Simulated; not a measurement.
## Decaying states in the gap of In2S3

Aim: the decay constants that govern tunnelling through In2S3.

Program: an electronic-structure code. Level of theory: PBE DFT, plane waves, PAW files, in the first sound run; inputs show where later runs differ. Results are calculated unless marked as measured.

Report form: the programs' logs are mostly left out.

### 1. The structure

Symmetry: Cc, No. 9, monoclinic system. The conventional cell has a = 6.911 Å, b = 11.957 Å, c = 6.862 Å, α = 90.00°, β = 109.29°, γ = 90.00°. Nearest to In lie 4 S at 2.40 to 2.52 Å. Nearest to In lie 4 S at 2.40 to 2.53 Å. S has 2 In at 2.40 Å nearest. Nearest to S lie 3 In at 2.51 to 2.53 Å. Nearest to S lie 3 In at 2.51 to 2.52 Å. Farther neighbours and most contacts between anions are not listed.

### 2. The bulk crystal and its band edges

The energy window and the wavevectors of the next steps follow from the band edges, so these are searched first, off the mesh as well.

The input, input.yaml:

```yaml
crystal:
  lattice:
    - [3.4555579633, -5.97831375, 0.0]
    - [3.4555579633, 5.97831375, 0.0]
    - [-2.2667921956, 0.0, 6.4772638101]
  atoms:
    - { symbol: In, position: [0.18540614, 0.01894331, 0.0021252] }
    - { symbol: In, position: [0.01894331, 0.18540614, 0.5021252] }
    - { symbol: In, position: [0.33084749, 0.81603599, 0.4985963] }
    - { symbol: In, position: [0.81603599, 0.33084749, 0.9985963] }
    - { symbol: S, position: [0.5491894, 0.38891331, 0.14336918] }
    - { symbol: S, position: [0.85944389, 0.02252874, 0.11558199] }
    - { symbol: S, position: [0.02252874, 0.85944389, 0.61558199] }
    - { symbol: S, position: [0.21393339, 0.70089435, 0.11165032] }
    - { symbol: S, position: [0.38891331, 0.5491894, 0.64336918] }
    - { symbol: S, position: [0.70089435, 0.21393339, 0.61165032] }
kpoints:
  mp_grid: { grid: [4, 4, 4] }
  band_path: { path: [VBM, CBM], npoints: 30 }
scf:
  occupations: { method: fixed }
hamiltonian:
  xc: pbe
output:
  eigenvalues: true
```

The run is started by

```sh
dft run input.yaml --threads 2 --pin off --max-ram 4096MiB --backend cpu --events-out ev --progress --plain --runs-dir out
```

The job ended after 6.5 min (2 threads of Arm Neoverse N1, shared host; peak memory 0.77 GiB).

This step gave:

```
free energy         : -27809.0527 eV
Fermi energy        : 4.984 eV
gap on the k-mesh   : 1.181 eV
gap on path         : 1.181 eV, by band count; negative where bands overlap
direct gap on path  : 1.181 eV
edge places on path : 0, 0 1/A along the path
```

Levels at VBM (eV): -5.67, -5.64, -5.60, -3.69, -3.45, -3.37, -3.32, -2.74, -2.51, -2.21, -2.13, -1.87, -1.34, -0.92, -0.88, -0.53, -0.21, 0.00, 1.18, 2.41, 3.21, 3.51, 4.70, 4.74, 4.79, 4.97, 5.63, 5.67.

The searched edges give 1.18 eV, as on the mesh.

### 3. Complex bands, plane (010)

This step: PBE DFT, plane waves, PAW files; complex bands by layer matching along the plane's normal.

The same crystal is laid in a cell whose first two vectors span the (010) plane (indices of the standard conventional cell, whose axes can be ordered otherwise than in the bulk input). At fixed energy and wavevector in the plane the solver finds all kz, real and complex. A few wavevectors are listed, (0, 0) and (0.5, 0) in units of the plane's reciprocal vectors; the slowest state needn't be among them.

The input, input.yaml:

```yaml
crystal:
  lattice:
    - [6.8624553422, 0.0, 0.0]
    - [-2.2828656602, 6.5231930623, 0.0]
    - [-1.1414328301, 3.2615965312, 5.97831375]
  atoms:
    - { symbol: In, position: [0.0021252, 0.18540614, 0.83353717] }
    - { symbol: In, position: [0.5021252, 0.01894331, 0.16646283] }
    - { symbol: In, position: [0.4985963, 0.33084749, 0.4851885] }
    - { symbol: In, position: [0.9985963, 0.81603599, 0.5148115] }
    - { symbol: S, position: [0.14336918, 0.5491894, 0.83972391] }
    - { symbol: S, position: [0.11558199, 0.85944389, 0.16308485] }
    - { symbol: S, position: [0.61558199, 0.02252874, 0.83691515] }
    - { symbol: S, position: [0.11165032, 0.21393339, 0.48696096] }
    - { symbol: S, position: [0.64336918, 0.38891331, 0.16027609] }
    - { symbol: S, position: [0.61165032, 0.70089435, 0.51303904] }
kpoints:
  mp_grid: { grid: [4, 4, 4] }
scf:
  occupations: { method: fixed }
hamiltonian:
  xc: pbe
output:
  eigenvalues: true
  transmission:
    leads: [[0, 0]]
    kpoints: [[0.0, 0.0], [0.5, 0.0]]
    e_range: [-1.0, 2.18]
    de: 0.05
```

Elapsed: 8.6 min, on 2 threads; peak memory 1.9 GiB.

This step gave:

| Quantity | Value |
| --- | --- |
| level to which the leads are filled | 0.5907 eV from the Fermi level |
| decay constant at the filling level, zone centre | 0.1361 Å⁻¹ |
| decay constant at the filling level, slowest listed point | 0.136 Å⁻¹ |

K parallel (0, 0); values up to 1.5 1/Å, a degenerate pair printed once or twice; energies at which all values exceed this have no row. Im kz of the slowest decaying states against energy, zero at the highest filled level on the SCF mesh:

```tsv
energy (eV)	decay 1 (Å⁻¹)	decay 2 (Å⁻¹)	decay 3 (Å⁻¹)	decay 4 (Å⁻¹)
-1.00	0.0171	0.241	0.279	0.298
-0.85	0.0868	0.253	0.287	0.318
-0.70	0.151	0.231	0.290	0.314
-0.55	0.135	0.192	0.306	0.375
-0.35	0.153	0.209	0.315	0.326
-0.20	0.0190	0.196	0.233	0.281
-0.05	0.0909	0.220	0.248	0.262
0.00	0.0066	0.0990	0.224	0.275
0.10	0.119	0.183	0.232	0.291
0.25	0.132	0.225	0.241	0.299
0.40	0.138	0.239	0.247	0.301
0.60	0.136	0.248	0.251	0.301
0.75	0.128	0.251	0.252	0.300
0.90	0.111	0.250	0.251	0.297
1.05	0.0817	0.247	0.249	0.293
1.20	0.241	0.245	0.288	0.659
1.35	0.233	0.239	0.282	0.673
1.50	0.223	0.231	0.275	0.667
1.70	0.204	0.215	0.264	0.656
1.85	0.184	0.199	0.254	0.645
2.00	0.157	0.177	0.243	0.631
2.15	0.108	0.148	0.230	0.611
```

K parallel (0, 0). Re kz of states that move upwards against energy, zero at the highest filled level on the SCF mesh:

```tsv
energy (eV)	channel 1 (Å⁻¹)	channel 2 (Å⁻¹)	channel 3 (Å⁻¹)
-1.00	-0.158	-0.0905	-
-0.90	-0.456	-0.0741	-
-0.85	-0.412	-	-
-0.75	-0.321	-	-
-0.65	-0.226	-	-
-0.55	-0.0939	-	-
-0.50	-0.270	0.330	-
-0.40	-0.141	-	-
-0.30	-0.0864	-	-
-0.25	-0.0566	-	-
-0.15	-	-	-
-0.05	-0.199	-	-
0.00	-	-	-
0.10	-	-	-
0.20	-	-	-
0.30	-	-	-
0.35	-	-	-
0.45	-	-	-
0.55	-	-	-
0.60	-	-	-
0.70	-	-	-
0.80	-	-	-
0.85	-	-	-
0.95	-	-	-
1.05	-	-	-
1.15	-	-	-
1.20	0.0332	-	-
1.30	0.0870	-	-
1.40	0.123	-	-
1.45	0.140	-	-
1.55	0.171	-	-
1.65	0.201	-	-
1.70	0.217	-	-
1.80	0.248	-	-
1.90	0.282	-	-
2.00	0.320	-	-
2.05	0.341	-	-
2.15	0.398	-	-
```

K parallel (0.5, 0); values up to 1.5 1/Å, a degenerate pair printed once or twice; energies at which all values exceed this have no row. Im kz of the slowest decaying states against energy, zero at the highest filled level on the SCF mesh:

```tsv
energy (eV)	decay 1 (Å⁻¹)	decay 2 (Å⁻¹)	decay 3 (Å⁻¹)	decay 4 (Å⁻¹)
-1.00	0.254	0.278	0.433	0.442
-0.85	0.0882	0.280	0.376	0.408
-0.75	0.152	0.309	0.435	0.980
-0.60	0.214	0.255	0.467	0.944
-0.50	0.258	0.280	0.484	0.917
-0.35	0.296	0.356	0.506	0.869
-0.25	0.128	0.303	0.434	0.517
-0.10	0.190	0.310	0.310	0.532
0.00	0.210	0.314	0.539	0.664
0.15	0.228	0.318	0.544	0.678
0.25	0.237	0.321	0.547	0.685
0.40	0.247	0.323	0.549	0.692
0.50	0.251	0.323	0.549	0.696
0.65	0.256	0.256	0.324	0.549
0.75	0.258	0.323	0.547	0.700
0.90	0.259	0.322	0.545	0.701
1.00	0.258	0.321	0.542	0.701
1.15	0.256	0.318	0.537	0.699
1.25	0.253	0.316	0.533	0.697
1.40	0.247	0.312	0.526	0.694
1.50	0.241	0.308	0.520	0.691
1.65	0.231	0.302	0.511	0.686
1.75	0.222	0.298	0.504	0.682
1.90	0.205	0.290	0.492	0.676
2.00	0.191	0.285	0.483	0.671
2.15	0.163	0.163	0.275	0.468
```

At the listed wavevectors the last open channel is at -0.05 eV and the next at +1.20 eV on the grid. At +0.60 eV, the grid energy nearest the filling level (the middle of the gap on the SCF mesh), the slowest state at the listed wavevectors decays with κ = 0.136 Å⁻¹, its amplitude falling by e over 7.4 Å. Through 1 nm of this crystal that state's transmission falls by exp(−2 × 0.136 Å⁻¹ × 10 Å) = 0.066.

### 4. Decay over the two-dimensional zone

The listed points could miss the slowest state, so one energy near mid-gap is solved on a mesh of 8×8.

input.yaml, as its differences from that of step 3:

```diff
@@ -24,6 +24,2 @@
   eigenvalues: true
-  transmission:
-    leads: [[0, 0]]
-    kpoints: [[0.0, 0.0], [0.5, 0.0]]
-    e_range: [-1.0, 2.18]
-    de: 0.05
+  transmission: { leads: [[0, 0]], kmesh: [8, 8], e_range: [0.59, 0.6], de: 0.05 }
```

Wall time 14 min (2 threads); peak memory 1.9 GiB; 19 min of CPU time.

This step gave:

| Property | Result |
| --- | --- |
| least decay constant on the mesh | 0.1364 Å⁻¹ |

Slowest decay constant (1/Å; 0 where a channel is open) over k1 and k2. At 0.5900 eV from the Fermi level.

Ten even steps from '_' (0.136) to '@' (0.307):
```
@@@@%%##****##%%
%%%%@@##==++**##
**####++..--++**
****++::__::++**
****++--..++####
%%##**++==##@@%%
@@%%##****##%%@@
@@@@%%******%%@@
```
Columns: k1 (b1) from -0.5 to 0.375; rows upwards: k2 (b2) from -0.5 to 0.375.

The least value on the mesh is 0.136 Å⁻¹ at +0.59 eV. At that energy the listed points give about 0.136 Å⁻¹ by interpolation, so the mesh holds no clearly slower state.

### 5. Decaying states in the gap, plane (001)

The same for the (001) plane, at (0, 0) and (0.5, 0), to see how the decay depends on direction.

The input, input.yaml:

```yaml
crystal:
  lattice:
    - [6.9051514199, 0.0, 0.0]
    - [-3.4466086272, 5.9834776762, 0.0]
    - [-1.1343750986, -1.9625340745, 6.4772638101]
  atoms:
    - { symbol: In, position: [0.18540614, 0.01894331, 0.0021252] }
    - { symbol: In, position: [0.01894331, 0.18540614, 0.5021252] }
    - { symbol: In, position: [0.33084749, 0.81603599, 0.4985963] }
    - { symbol: In, position: [0.81603599, 0.33084749, 0.9985963] }
    - { symbol: S, position: [0.5491894, 0.38891331, 0.14336918] }
    - { symbol: S, position: [0.85944389, 0.02252874, 0.11558199] }
    - { symbol: S, position: [0.02252874, 0.85944389, 0.61558199] }
    - { symbol: S, position: [0.21393339, 0.70089435, 0.11165032] }
    - { symbol: S, position: [0.38891331, 0.5491894, 0.64336918] }
    - { symbol: S, position: [0.70089435, 0.21393339, 0.61165032] }
kpoints:
  mp_grid: { grid: [4, 4, 4] }
scf:
  occupations: { method: fixed }
hamiltonian:
  xc: pbe
output:
  eigenvalues: true
  transmission:
    leads: [[0, 0]]
    kpoints: [[0.0, 0.0], [0.5, 0.0]]
    e_range: [-1.0, 2.18]
    de: 0.06
```

The job ended after 10 min (2 threads; peak memory 1.4 GiB; 8.8 min of CPU time).

This step gave:

```
decay constant at the filling level, zone centre          : 0.1208 Å⁻¹
decay constant at the filling level, slowest listed point : 0.1208 Å⁻¹
```

K parallel (0, 0); values up to 1.5 1/Å, a degenerate pair printed once or twice; energies at which all values exceed this have no row. The Im kz of the slowest decaying states by energy, zero at the highest filled level on the SCF mesh:

```tsv
energy (eV)	decay 1 (Å⁻¹)	decay 2 (Å⁻¹)	decay 3 (Å⁻¹)	decay 4 (Å⁻¹)
-1.00	0.186	0.229	0.294	0.329
-0.82	0.182	0.204	0.278	0.313
-0.70	0.235	0.256	0.293	0.328
-0.52	0.0609	0.242	0.281	0.305
-0.34	0.0442	0.261	0.284	0.323
-0.22	0.287	0.302	0.359	0.359
-0.04	0.313	0.322	0.331	0.359
0.02	0.0350	0.322	0.337	0.338
0.14	0.0839	0.334	0.348	0.354
0.26	0.105	0.343	0.357	0.362
0.44	0.119	0.351	0.362	0.367
0.56	0.121	0.354	0.361	0.372
0.74	0.116	0.356	0.359	0.377
0.92	0.0994	0.356	0.356	0.380
1.04	0.0777	0.353	0.355	0.379
1.22	0.348	0.351	0.376	0.383
1.40	0.341	0.345	0.371	0.382
1.52	0.336	0.340	0.365	0.381
1.70	0.326	0.331	0.354	0.379
1.88	0.315	0.320	0.337	0.375
2.00	0.306	0.311	0.320	0.372
2.18	0.279	0.291	0.295	0.366
```

K parallel (0, 0). Table of Re kz of states that move upwards by energy, zero at the highest filled level on the SCF mesh:

```tsv
energy (eV)	channel 1 (Å⁻¹)	channel 2 (Å⁻¹)
-1.00	-0.200	-
-0.94	-0.113	-
-0.82	-0.352	-
-0.76	-0.273	-
-0.64	-0.163	-
-0.58	-0.108	-
-0.46	-	-
-0.40	-	-
-0.34	-	-
-0.22	-0.154	-0.153
-0.16	-0.119	-
-0.04	-0.0520	-
0.02	-	-
0.14	-	-
0.20	-	-
0.26	-	-
0.38	-	-
0.44	-	-
0.56	-	-
0.62	-	-
0.74	-	-
0.80	-	-
0.92	-	-
0.98	-	-
1.04	-	-
1.16	-	-
1.22	0.0444	-
1.34	0.0945	-
1.40	0.114	-
1.52	0.149	-
1.58	0.166	-
1.64	0.182	-
1.76	0.215	-
1.82	0.232	-
1.94	0.267	-
2.00	0.285	-
2.12	0.324	-
2.18	0.345	-
```

K parallel (0.5, 0); values up to 1.5 1/Å, a degenerate pair printed once or twice; energies at which all values exceed this have no row. Im kz of the slowest decaying states against energy, zero at the highest filled level on the SCF mesh:

```tsv
energy (eV)	decay 1 (Å⁻¹)	decay 2 (Å⁻¹)	decay 3 (Å⁻¹)	decay 4 (Å⁻¹)
-1.000	0.179	0.226	0.257	0.294
-0.820	0.197	0.230	0.234	0.262
-0.580	0.133	0.250	0.288	0.309
-0.400	0.0822	0.253	0.323	0.328
-0.220	0.143	0.234	0.333	0.361
0.020	0.212	0.215	0.341	0.391
0.200	0.238	0.266	0.344	0.406
0.380	0.252	0.300	0.346	0.418
0.620	0.260	0.331	0.345	0.428
0.800	0.260	0.343	0.348	0.433
0.980	0.256	0.339	0.361	0.436
1.220	0.245	0.331	0.374	0.434
1.400	0.231	0.322	0.381	0.428
1.580	0.213	0.311	0.384	0.420
1.820	0.178	0.292	0.382	0.406
2.000	0.137	0.273	0.373	0.381
```

At the listed wavevectors the last open channel is at -0.04 eV and the next at +1.22 eV on the grid. At +0.62 eV, the grid energy nearest the filling level (the middle of the gap on the SCF mesh), the slowest state at the listed wavevectors decays with κ = 0.121 Å⁻¹, its amplitude falling by e over 8.3 Å; the first such run, plane (010), gave 0.136 Å⁻¹.

### 6. Band edges at another level

Against step 2, at the same geometry, the functional changes.

This step: PBEsol DFT, plane waves, PAW files.

The edges again with PBEsol, at the same atoms.

input.yaml, as its differences from that of step 5:

```diff
@@ -2,5 +2,5 @@
   lattice:
-    - [6.9051514199, 0.0, 0.0]
-    - [-3.4466086272, 5.9834776762, 0.0]
-    - [-1.1343750986, -1.9625340745, 6.4772638101]
+    - [3.4555579633, -5.97831375, 0.0]
+    - [3.4555579633, 5.97831375, 0.0]
+    - [-2.2667921956, 0.0, 6.4772638101]
   atoms:
@@ -18,2 +18,3 @@
   mp_grid: { grid: [4, 4, 4] }
+  band_path: { path: [VBM, CBM], npoints: 30 }
 scf:
@@ -21,9 +22,4 @@
 hamiltonian:
-  xc: pbe
+  xc: pbesol
 output:
   eigenvalues: true
-  transmission:
-    leads: [[0, 0]]
-    kpoints: [[0.0, 0.0], [0.5, 0.0]]
-    e_range: [-1.0, 2.18]
-    de: 0.06
```

Total energies of two functionals don't compare.

The job ended after 5.1 min (2 threads; peak memory 0.77 GiB; 6.8 min of CPU time).

This step gave:

```
free energy        : -27416.2490 eV
Fermi energy       : 4.887 eV
gap on the k-mesh  : 1.081 eV
gap on path        : 1.081 eV, by band count; negative where bands overlap
direct gap on path : 1.081 eV
```

Levels at VBM (eV): -5.73, -5.70, -5.66, -3.73, -3.49, -3.41, -3.37, -2.77, -2.55, -2.22, -2.15, -1.89, -1.35, -0.92, -0.88, -0.53, -0.20, 0.00, 1.08, 2.33, 3.12, 3.45, 4.59, 4.66, 4.69, 4.86, 5.53, 5.58.

The searched edges give 1.08 eV, as on the mesh.

For the gap on path, step 2 gave 1.18 eV; this run, with PBEsol, gives 1.08 eV.

(Part 1 of 2 ends here.)

[Logs are printed without paths, hosts, clocks, repeated set-up lines and the standing remarks that a program may print on its own settings, such as how far it seeks lower states.]

[Hosts, paths, dates, database ids (printed as entryN), source tags and the programs' standing remarks are cut or masked in the printed files.]
